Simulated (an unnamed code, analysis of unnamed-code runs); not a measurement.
## Where V_Cl (site 2) puts its levels in the gap of AlCl3 (C2/m)

Aim: at which Fermi levels does V_Cl (site 2) in AlCl3 (C2/m) change its charge? The model is a cell of 32 host atoms with 1 Cl taken out.

Calculated with the unnamed code; place-levels on PBEsol runs: charge-transition levels and formation energies with image-charge correction and potential alignment at the atomic sites.

## Step 1: Starting point

The cell holds 31 atoms: 8 Al and 23 Cl. Cell: a = 12.201 Å, b = 7.477 Å, c = 11.866 Å, α = 74.4°, β = 49.4°, γ = 69.5°. It derives from AlCl3 (space group C2/m). Nearest the centre at fractional (0.358, 0.431, 0.822): Al4 at 2.32 Å, Al6 at 2.32 Å, Cl31 at 3.14 Å, Cl10 at 3.30 Å, Cl9 at 3.30 Å, Cl24 at 3.30 Å, Cl27 at 3.30 Å, Cl18 at 3.41 Å.

Known beforehand: the electronic dielectric constant, (3.40, 3.40, 3.03), and the static one, (6.45, 6.46, 3.66), computed on the host (DFPT, PBEsol, on the LDA cell), and a cell off the functional's own equilibrium shifts the ionic part.

The cell's shortest repeat is 7.5 Å.

## Step 2: Charge states

Levels follow from differences of total energies between charge states, each relaxed by itself.

Each atom starts 0.08 Å or so off its site in a random direction. Forces are taken at the zone centre alone. The cell holds 1 electron fewer than the neutral one, with a uniform background that keeps it neutral on the whole.

The sampling was tested on the host first: at the k-points planned (1x1x1 Gamma-centred) its energy lies 0.035 eV an atom from the dense-mesh value, so the final energies take a denser sampling.

One of the inputs; charge, spin and start change from state to state.

File qp1.relax_smeared/input.yaml:

```yaml
crystal:
  lattice:
    - [-1.9059097, 10.27623685, 6.29588]
    - [4.02775099, 0.0, 6.29943019]
    - [5.93366069, 10.27623685, 0.00355019]
  atoms:
    - { symbol: Al, position: [0.08331637, 0.91668363, 0.08331637] }
    - { symbol: Al, position: [0.08331637, 0.91668363, 0.58331637] }
    - { symbol: Al, position: [0.58331637, 0.41668363, 0.08331637] }
    - { symbol: Al, position: [0.58331637, 0.41668363, 0.58331637] }
    - { symbol: Al, position: [0.41668363, 0.58331637, 0.41668363] }
    - { symbol: Al, position: [0.41668363, 0.58331637, 0.91668363] }
    - { symbol: Al, position: [0.91668363, 0.08331637, 0.41668363] }
    - { symbol: Al, position: [0.91668363, 0.08331637, 0.91668363] }
    - { symbol: Cl, position: [0.49856058, 0.29035388, 0.00143942] }
    - { symbol: Cl, position: [0.49856058, 0.29035388, 0.50143942] }
    - { symbol: Cl, position: [0.99856058, 0.79035388, 0.00143942] }
    - { symbol: Cl, position: [0.99856058, 0.79035388, 0.50143942] }
    - { symbol: Cl, position: [0.00143942, 0.20964612, 0.49856058] }
    - { symbol: Cl, position: [0.00143942, 0.20964612, 0.99856058] }
    - { symbol: Cl, position: [0.50143942, 0.70964612, 0.49856058] }
    - { symbol: Cl, position: [0.50143942, 0.70964612, 0.99856058] }
    - { symbol: Cl, position: [0.32165125, 0.88925777, 0.35800326] }
    - { symbol: Cl, position: [0.32165125, 0.88925777, 0.85800326] }
    - { symbol: Cl, position: [0.82165125, 0.38925777, 0.35800326] }
    - { symbol: Cl, position: [0.82165125, 0.38925777, 0.85800326] }
    - { symbol: Cl, position: [0.35800326, 0.43108772, 0.32165125] }
    - { symbol: Cl, position: [0.35800326, 0.43108772, 0.82165125] }
    - { symbol: Cl, position: [0.85800326, 0.93108772, 0.32165125] }
    - { symbol: Cl, position: [0.85800326, 0.93108772, 0.82165125] }
    - { symbol: Cl, position: [0.17834875, 0.61074223, 0.14199674] }
    - { symbol: Cl, position: [0.17834875, 0.61074223, 0.64199674] }
    - { symbol: Cl, position: [0.67834875, 0.11074223, 0.14199674] }
    - { symbol: Cl, position: [0.67834875, 0.11074223, 0.64199674] }
    - { symbol: Cl, position: [0.14199674, 0.06891228, 0.17834875] }
    - { symbol: Cl, position: [0.14199674, 0.06891228, 0.67834875] }
    - { symbol: Cl, position: [0.64199674, 0.56891228, 0.17834875] }
    - { symbol: Cl, position: [0.64199674, 0.56891228, 0.67834875] }
  supercell: [1, 1, 1]
  defects: [{ vacancy: 21 }]
total_charge: 1
basis:
  ecutwfc: 420
  xc_grid: 2
hamiltonian:
  xc: pbesol
kpoints:
  mp_grid: { grid: [1, 1, 1] }
scf:
  occupations: { method: fermi_dirac, width: 0.01 }
  max_iter: 100
output:
  forces: true
  charged_corrections: { epsilon: [3.4, 3.4, 3.03], static_epsilon: [6.45, 6.46, 3.66] }
relax:
  f_tol: 0.01
  max_steps: 80
  random_displacement: { amplitude: 0.08, seed: 7 }
checkpoint:
  write: "../qp1.relax_smeared.run"
  compress: false
  write_wavefunctions: true
  write_every: 100000
```

The run is started by

```
> dft run input.yaml --threads 4 --pin off --max-ram 7536MiB --backend cpu --events-out ev --progress --plain --runs-dir out
```

The relaxed structure is kept and the sampling changed to a 2×2×2 shifted mesh.

The run of this state that the levels use, under PBEsol:

File qp1.point/input.yaml:

```yaml
crystal:
  checkpoint: "../qp1.relax_smeared.run"
  host: checkpoint
total_charge: 1
basis:
  ecutwfc: 420
  xc_grid: 2
hamiltonian:
  xc: pbesol
kpoints:
  mp_grid: { grid: [2, 2, 2], shift: [0.5, 0.5, 0.5] }
scf:
  occupations: { method: fermi_dirac, width: 0.01 }
  max_iter: 100
output:
  forces: true
  eigenvalues: true
  charged_corrections:
    epsilon: [3.4, 3.4, 3.03]
    static_epsilon: [6.45, 6.46, 3.66]
    defect_position: [0.358003, 0.431088, 0.821651]
  eigenstates: { localisation: true }
  populations: true
  band_densities: [{ bands: [v1, v1] }, { bands: [c1, c1] }]
  write_density: true
  write_potential: true
  volumetric_format: npy
  elf: true
checkpoint:
  read: "../qp1.relax_smeared.run"
  write: "../qp1.point.run"
  compress: false
  write_wavefunctions: false
  write_every: 100000
```

Relaxations under PBEsol at the zone centre alone; times on 4 threads of Intel Xeon Platinum 8488C (Sapphire Rapids), shared host:

```
charge  moment (μB)  occupations    outcome  steps  largest displacement against the far atoms (Å)   time
    +1            0  fermi-dirac  converged      7                                            0.38  8.7 s
     0            1  fermi-dirac  converged      7                                            0.26   19 s
```

Single points under PBEsol at a 2×2×2 shifted mesh; times on 4 threads of Intel Xeon Platinum 8488C (Sapphire Rapids), shared host:

```
charge  moment (μB)  occupations    outcome  time
    +1            0  fermi-dirac  converged  13 s
     0            1  fermi-dirac  converged  29 s
```

Distances (Å) from the ideal centre to the nearest atoms after relaxation with PBEsol:

```
charge  moment (μB)       1.       2.       3.       4.       5.       6.
     0            1  Al 2.31  Al 2.33  Cl 3.04  Cl 3.05  Cl 3.27  Cl 3.29
    +1            0  Al 2.66  Al 2.67  Cl 2.75  Cl 3.10  Cl 3.16  Cl 3.29
```

## Step 3: Placing the levels, PBEsol

A charged cell interacts with its images and the background, and its potential has another zero than the host's. place-levels removes the first by a point-charge model, screened by the static dielectric constant since the ions have relaxed around the charge, and the second by comparing potentials at atoms far from the defect.

The host is a run of the defect-free crystal in the same cutoffs, grids and k-points, so that basis and sampling errors cancel in part in the differences. Its band edges come from a run of the primitive cell that searches the zone for them. The host is run in a cell of 16 atoms on a matching mesh. Chemical potentials are energies per atom of Cl (Cl2 molecule), run with the same functional and cutoff.

File levels.point.yaml:

```yaml
host:
  run: host.point.run
  levels_from: { run: edges.point.run }
states: [qp1.point.run, q0_M1.point.run]
geometry_from:
  qp1.point.run: qp1.relax_smeared.run
  q0_M1.point.run: q0_M1.relax_smeared.run
  host.point.run: host.relax.run
chemical_potentials:
  Cl:
    energy: -1060.711994
    dataset: "<sha256 of the dataset>"
epsilon: [3.4, 3.4, 3.03]
static_epsilon: [6.45, 6.46, 3.66]
vertical:
  - { from: qp1.point.run, to: qp1.point_neutral.run }
```

The run is started by

```
> dft place-levels levels.point.yaml -- --threads 4 --pin off --max-ram 7536MiB
```

Numbers of over 12 decimals in the logs are rounded to 6 here.

The program printed:

```text
[... repeated set-up lines and file paths are left out, and long positions are rounded to six places ...]
(+1/0) 3.722 eV above the valence edge, 1.635 eV under the conduction edge
formation energy of charge +1: +0.263 eV with the Fermi level at the valence edge
formation energy of charge 0: +3.985 eV with the Fermi level at the valence edge
vertical +1 to 0: no energy, since no alignment is typed
  the change from vertical[0].from (qp1.point.run) to vertical[0].to (qp1.point_neutral.run): by its potential at epsilon [3.4, 3.4, 3.03] it stands at 0.471 0.496 0.749, with an rms radius of about 2.9 Å (1.5 1.3 2.1 Å across the planes of the cell's [...]
  edges by pbesol of host.levels_from (edges.point.run), its mesh sampled to repeats of 32.89 Å (the valence edge +0.079 eV and the conduction edge -0.125 eV from those of the host's own run), gap 5.357 eV; the host is sampled to repeats of 20.10 Å
  the defect's cells are sampled to repeats of 20.10 Å, like sampling
  charge +1: -28645.3152 eV with its correction of +0.059 eV, at epsilon [6.45, 6.46, 3.66], aligned at sites: -0.3604 eV, mean over 20 atomic sites at or beyond 3.74 Å from the host's site at [0.3587, 0.4320, 0.8208] by the defect at [0.3580, 0.4311, [...]
  charge 0: +0.000 eV for its dipole among its images, +0.000 omitted
  of states[0] (qp1.point.run): it parts from the run at its places by a charge that spreads by about 2.1 Å along one vector (1.6 Å or more is wide), by its potential at epsilon [3.4, 3.4, 3.03], taken for that of held ions (one typed too small widens it), [...]
  of states[1] (q0_M1.point.run): its sublattices stand up to 0.0386 Å off the host's, which by the two runs' forces adds about -0.03 eV to its energy against the host's, and moves the band edges: relax the crystal first, and build the cells on it; [...]
  of vertical[0].from (qp1.point.run): its displacements don't fall off away from the defect: farther atoms stand 0.075 Å off the host's places. [...]
  vertical[0].to (qp1.point_neutral.run): levels filled in part (TS 0.003 eV): its energy is of no whole electron's
  of vertical[0].to (qp1.point_neutral.run): its displacements don't fall off away from the defect: farther atoms stand 0.075 Å off the host's places. [...]
```

It took 0.16 s on 4 threads of Intel Xeon Platinum 8488C (Sapphire Rapids), shared host.

Levels between the charges placed, in eV above the valence top:

```
        gap (eV)  (+1/0)
PBEsol      5.36    3.72
```

Corrections by state:

```
charge  moment (μB)  image terms and alignment (eV)  band filling (eV)                               ε used  over the lowest of its charge, as the program ranks them, band filling apart (eV)
    +1          0.0                           0.059                  -  principal values (3.66, 6.45, 6.46)                                                                              0.000
     0          1.0                           0.000                  -                                    -                                                                              0.000
```

The charged structures listed were also run neutral, and place-levels reads from each pair, by the potential or the spins, how wide the charge is by which they differ; that can be the carrier of either run.

```
charge  rms radius (Å)  spread where it is widest against the cell (Å)  wide from (Å)  reading
    +1             2.9                                            2.15           1.56     wide
```

The neutral runs of these pairs need not share the spin of the lowest neutral state, and very wide values only mean spread over the cell.

From the program's caveats on the states, each cut to its opening words:

- charge +1: it parts from the run at its places by a charge that spreads by about 2.1 Å along one vector (1.6 Å or more is wide), by its potential at epsilon [3.4, 3.4, [...]
- charge +1: the far atoms show a dipole or second moment of the defect's charge, for which the correction takes or leaves out 0.115 eV: further moments aren't read, and [...]
- charge +1: its sublattices stand up to 0.0555 Å off the host's, which by the two runs' forces adds about +0.03 eV to its energy against the host's, and moves the band [...]
- charge +1: its displacements don't fall off away from the defect: farther atoms stand 0.075 Å off the host's places
- charge 0 (1 μB): its sublattices stand up to 0.0386 Å off the host's, which by the two runs' forces adds about -0.03 eV to its energy against the host's, and moves the band [...]
- charge 0 (1 μB): its displacements don't fall off away from the defect: farther atoms stand 0.054 Å off the host's places

Chemical potentials of the elements' reference phases, run alike. Formation energy by charge state (elemental references; gap 5.36 eV):

```
charge  at valence top (eV)  at conduction bottom (eV)  correction included (eV)
    +1                 0.26                       5.62                      0.06
     0                 3.98                       3.98                      0.00
```

Fermi level (eV), lowest formation energy (eV) and a bar:
```
     0.00       0.26 
     0.49       0.75 ####
     0.97       1.24 ########
     1.46       1.72 ############
     1.95       2.21 ################
     2.43       2.70 ####################
     2.92       3.19 ########################
     3.41       3.67 ###########################
     3.90       3.98 ##############################
     4.38       3.98 ##############################
     4.87       3.98 ##############################
     5.36       3.98 ##############################
```

## Step 4: Effect of the sampling

The relaxations' own energies give the levels at their sampling, for comparison.

File levels.relax_mesh.yaml:

```yaml
host:
  run: host.relax.run
  levels_from: { run: edges.relax.run }
states: [qp1.relax_smeared.run, q0_M1.relax_smeared.run]
chemical_potentials:
  Cl:
    energy: -1060.711994
    dataset: "<sha256 of the dataset>"
```

The run is started by

```
> dft place-levels levels.relax_mesh.yaml -- --threads 4 --pin off --max-ram 7536MiB
```

The program printed:

```text
(+1/0) 3.697 eV above the valence edge, 1.660 eV under the conduction edge
formation energy of charge +1: +0.134 eV with the Fermi level at the valence edge
formation energy of charge 0: +3.832 eV with the Fermi level at the valence edge
  edges by pbesol of host.levels_from (edges.relax.run), its mesh sampled to repeats of 32.89 Å (the valence edge -0.033 eV and the conduction edge -0.024 eV from those of the host's own run), gap 5.357 eV; the host is sampled to repeats of 7.48 Å
[... the lines on each state left out ...]
```

Elapsed: 0.08 s, on 4 threads.

Levels between neighbouring charges, in eV above the valence top:

```
                       gap (eV)  (+1/0)
the zone centre alone      5.36    3.70
 a 2×2×2 shifted mesh      5.36    3.72
```

Going from the zone centre alone to a 2×2×2 shifted mesh moves the levels that carry no band-filling term by up to 0.02 eV and formation energies against the elements by up to 0.15 eV.

## Step 5: What came out

```json
{
 "gap of the host": "5.36 eV (PBEsol)",
 "level (plus 1/0)": "3.72 eV above the valence top",
 "lowest of the charges placed, just above the valence top (0.02 eV)": "+1",
 "lowest of the charges placed, just below the conduction bottom (0.02 eV)": "0",
 "lowest formation energy at mid-gap of the charges run, elemental references": "2.94 eV"
}
```

What this shows: Of the charges placed (0 and +1), the lowest changes at 3.72 eV (+1/0) above the valence top, in a gap of 5.36 eV. Charges above +1 and below 0 were not placed, so these runs say nothing of levels that involve them. States placed: +1 at 0 μB; 0 at 1 μB. Other spin states or structures, where not listed, weren't placed. Going from the zone centre alone to a 2×2×2 shifted mesh moves the levels that carry no band-filling term by up to 0.02 eV and formation energies against the elements by up to 0.15 eV. Keep in mind: the images are only 7.5 Å apart; PBEsol makes the gap too small and tends to spread out bound carriers; where a gas molecule sets a chemical potential or the host's formation energy, its binding is uncorrected.

[Logs are printed without paths, hosts, clocks, repeated set-up lines and the standing remarks that a program may print on its own settings, such as how far it seeks lower states.]

[Hosts, paths, dates, database ids (printed as entryN), source tags and the programs' standing remarks are cut or masked in the printed files.]

[Where a table of states has a column of steps, it counts the stored structures, which are thinned; the runs took as many ionic steps or more.]

[A defect's name tells the site on which it was built; relaxed atoms can leave that site.]

[For some hosts the program warned that the k-mesh of the response run may be too coarse for force constants and the static dielectric constant; such warnings are not shown here.]
